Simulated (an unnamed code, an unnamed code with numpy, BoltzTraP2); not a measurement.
# MgO (Periclase): gap and masses at several levels of theory, part 2 of 2

Which level of theory is worth its cost for the band edges of MgO (Periclase)?

unnamed code; DFT PBEsol, scalar-relativistic, plane waves, PAW (the session's first sound run).

So far, gap on the ground-state mesh (eV): step 2 (the cell as tabulated, PBEsol) 4.60; step 6 (ground state, r2SCAN) 5.59; step 7 (effective masses, r2SCAN) 5.59; step 8 (self-consistent run, PBE) 4.71; step 9 (effective masses, PBE) 4.71.

The database entry behind the starting cell differs from later determinations by our own check (about 0.1 % long), so it need not match the best structure at ambient conditions.

## Step 10: Ground state, LDA

The same cell under LDA, so that only the level of theory changes.

This step: DFT LDA, scalar-relativistic, plane waves, PAW (unnamed code).

The input, input.yaml:

```yaml
crystal:
  lattice:
    - [0.0, 2.1085, 2.1085]
    - [2.1085, 0.0, 2.1085]
    - [2.1085, 2.1085, 0.0]
  atoms:
    - { symbol: Mg, position: [0.0, 0.0, 0.0] }
    - { symbol: O, position: [0.5, 0.5, 0.5] }
kpoints:
  mp_grid: { grid: [10, 10, 10] }
hamiltonian:
  xc: lda
scf:
  occupations: { method: gaussian, width: 0.01 }
output:
  forces: true
  stress: true
  eigenvalues: true
  populations: true
  write_density: true
  write_potential: true
  elf: true
  volumetric_format: npy
```

The run is started by

```sh
$ dft run input.yaml --threads 4 --pin off --max-ram 9216MiB --backend cpu --events-out ev --progress --plain --runs-dir out
```

Numbers of over 12 decimals in the logs are rounded to 6 here.

Log:

```text
[...]
Crystal: 2 atoms, lattice volume = 18.748 Å³
Basis set: ecut = 420 eV, 339 PW (Γ)
Bands: 12, of which v1, the nominal top of the filled ones, is band 8 counted from 1 (7 counted from 0)
Symmetry: 48 space group operations
[...]
k-points: 47 of 1000
[...]
k-point 1: bands = [... 4 lower, -9.1536, 7.0588, 7.6488, 7.6488, 12.9644, 22.0149, 23.4797, 23.4797]
  k-point 2: bands = [... 4 lower, -8.8432, 5.7272, 7.4763, 7.4763, 14.1428, 20.5169, 23.9484, 23.9484]
  k-point 46: bands = [... 4 lower, -7.6004, 4.3591, 5.1690, 5.9598, 18.5162, 19.2390, 19.6827, 23.3280]
--- Löwdin populations: 2 sites ---
  site symbol       q [e]
     0     Mg      8.4791
     1      O      7.3674
  spilling = 0.009594 (of n_electrons = 16.000000)
[key lines of the parts left out:]
SCF converged after 6 iterations
Free energy (F): -2460.049462 eV
Fermi energy:    10.028590 eV
P = ⅓ Tr σ = -6.5670 GPa (-65.670 kbar)
```

The job ended after 0.4 s (4 threads of Arm Neoverse V2, shared host; peak memory 0.26 GiB).

Numbers from this step:

```yaml
free_energy: -2460.0495 eV
pressure: -6.567 GPa
energy_per_atom: -1230.0247 eV
gap_on_the_ground_state_mesh: 4.623 eV
direct_gap_on_the_ground_state_mesh: 4.623 eV
```

Against step 4 (now LDA), the gap on the ground-state mesh goes from 4.99 to 4.62 eV.

## Step 11: Curvature at the band edges, LDA

The geometry of step 9 again, with the functional changed.

input.yaml, the sections that differ from step 10:

```yaml
scf:
  occupations: { method: gaussian, width: 0.01 }
  n_extra_bands: 8
output:
  eigenvalues: true
  eigenstates:
    kpoints:
      - [0.0, 0.0, 0.0]
      - [0.0, 0.002684626, 0.002684626]
      - [0.002684626, 0.0, 0.002684626]
      - [0.002684626, 0.002684626, 0.0]
      - [0.001898317, 0.001898317, 0.003796634]
      - [-0.001898317, 0.001898317, 0.0]
      - [0.001898317, 0.003796634, 0.001898317]
      - [-0.001898317, 0.0, 0.001898317]
      [... 98 more points cut here ...]
checkpoint:
  read: start.run
  write: ck
  compress: false
  write_wavefunctions: false
  write_every: 100000
# crystal, kpoints, hamiltonian: as in step 10
```

Log:

```text
[...]
Crystal: 2 atoms, lattice volume = 18.748 Å³
Basis set: ecut = 420 eV, 339 PW (Γ)
Bands: 16, of which v1, the nominal top of the filled ones, is band 8 counted from 1 (7 counted from 0)
Symmetry: 48 space group operations
[...]
k-points: 47 of 1000
[...]
--- Band table (eV; the first three rows and the last of 47) ---
  k-point 0: bands = [... 4 lower, -9.2665, 7.7173, 7.7173, 7.7173, 12.3398, 23.2439, 23.2439, 23.2439, ... 4 higher]
  k-point 1: bands = [... 4 lower, -9.1536, 7.0588, 7.6488, 7.6488, 12.9644, 22.0149, 23.4797, 23.4797, ... 4 higher]
  k-point 2: bands = [... 4 lower, -8.8432, 5.7272, 7.4763, 7.4763, 14.1428, 20.5169, 23.9484, 23.9484, ... 4 higher]
  k-point 46: bands = [... 4 lower, -7.6004, 4.3591, 5.1690, 5.9598, 18.5162, 19.2390, 19.6827, 23.3280, ... 4 higher]
[key lines of the parts left out:]
SCF converged after 2 iterations
Free energy (F): -2460.049462 eV
Fermi energy:    10.028592 eV
```

Elapsed: 0.6 s, on 4 threads; peak memory 0.24 GiB; 1.8 s of CPU time.

This step gave:

```yaml
gap: 4.622 eV
least_direct_gap_at_the_extrema: 4.622 eV
```

Principal masses from central differences at 0.008 and 0.03 1/Å; none where several bands meet, where no mass tensor could be fitted or where the gap at the point is too small for a parabola. Band extrema:

```csv
band,point,k1,k2,k3,valleys in the zone,degeneracy,E - E_VBM (eV),direct gap there (eV),m1 (m_e),m2 (m_e),m3 (m_e),DOS mass of one valley (m_e),conductivity mass (m_e),non-parabolicity (1/eV)
conduction,Γ,0,0,0,1,1,4.622,4.622,0.346,0.346,0.346,0.346,0.346,-
valence,Γ,0,0,0,1,3,0,4.622,-,-,-,-,-,-
```

The gap goes from 4.60 eV at the first level to 4.62 eV.

## Step 12: The levels side by side

This step: a comparison of the levels above (unnamed code with numpy post-processing).

Conductivity masses. Electrons: from the curvature at the edge. Holes: thermal values at 300 K, over all valleys and branches. CPU times add up the ground-state, band and mass runs of each level on shared hosts; where the first level's ground state is a relaxation, they do not compare like with like.

| level | gap (eV) | VBM | CBM | electron conductivity mass (mₑ) | hole conductivity mass (mₑ) | CPU (s) |
| --- | --- | --- | --- | --- | --- | --- |
| PBEsol, PAW | 4.600 | Γ | Γ | 0.34 | 2.25 | 8 |
| BLYP, PAW | 4.986 | Γ | Γ | 0.364 | 2.33 | 8 |
| r2SCAN, PAW | 5.593 | Γ | Γ | 0.362 | 2.25 | 14 |
| PBE, PAW | 4.709 | Γ | Γ | 0.345 | 2.29 | 8 |
| LDA, PAW | 4.622 | Γ | Γ | 0.346 | 2.24 | 7 |

## Step 13: Results

```yaml
pbesol_paw: gap 4.60 eV, Γ to Γ, electron conductivity mass 0.34 mₑ
blyp_paw: gap 4.99 eV, Γ to Γ, electron conductivity mass 0.364 mₑ
r2scan_paw: gap 5.59 eV, Γ to Γ, electron conductivity mass 0.362 mₑ
pbe_paw: gap 4.71 eV, Γ to Γ, electron conductivity mass 0.345 mₑ
lda_paw: gap 4.62 eV, Γ to Γ, electron conductivity mass 0.346 mₑ
```

The electron mass moves less than the gap (0.34 to 0.36 mₑ), so the choice among these levels matters little for it. At the common cell the levels leave pressures from -6.6 to 6.3 GPa; each relaxed on its own would give another gap. Every level here is semilocal, and such functionals tend to give gaps that are too small, so their spread is no measure of the error. All levels share one cell, so the differences come from the level of theory, with the cutoffs and files that go with it.

Calculation against experiment:

```
                 quantity  measured           PBEsol             BLYP           r2SCAN              PBE              LDA
band gap (least gap) (eV)      7.83  4.60 (-3.23 eV)  4.99 (-2.84 eV)  5.59 (-2.24 eV)  4.71 (-3.12 eV)  4.62 (-3.21 eV)
```

Measured values from arxiv:0908.1581 (2009).

How well it matches: For the band gap, of the levels listed nearest comes r2SCAN (-2.24 eV, a clear miss) and farthest PBEsol (-3.23 eV, a clear miss). Local and semilocal functionals usually give gaps below the measured ones. Zero-point and thermal motion shift the measured gap. No cell relaxation is part of this session.

[Launcher and loader lines and one remark on files are left out of these logs.]

[Logs are printed without paths, hosts, clocks, repeated set-up lines and the standing remarks that a program may print on its own settings, such as how far it seeks lower states.]

[Hosts, paths, dates, database ids (printed as entryN), source tags and the programs' standing remarks are cut or masked in the printed files.]
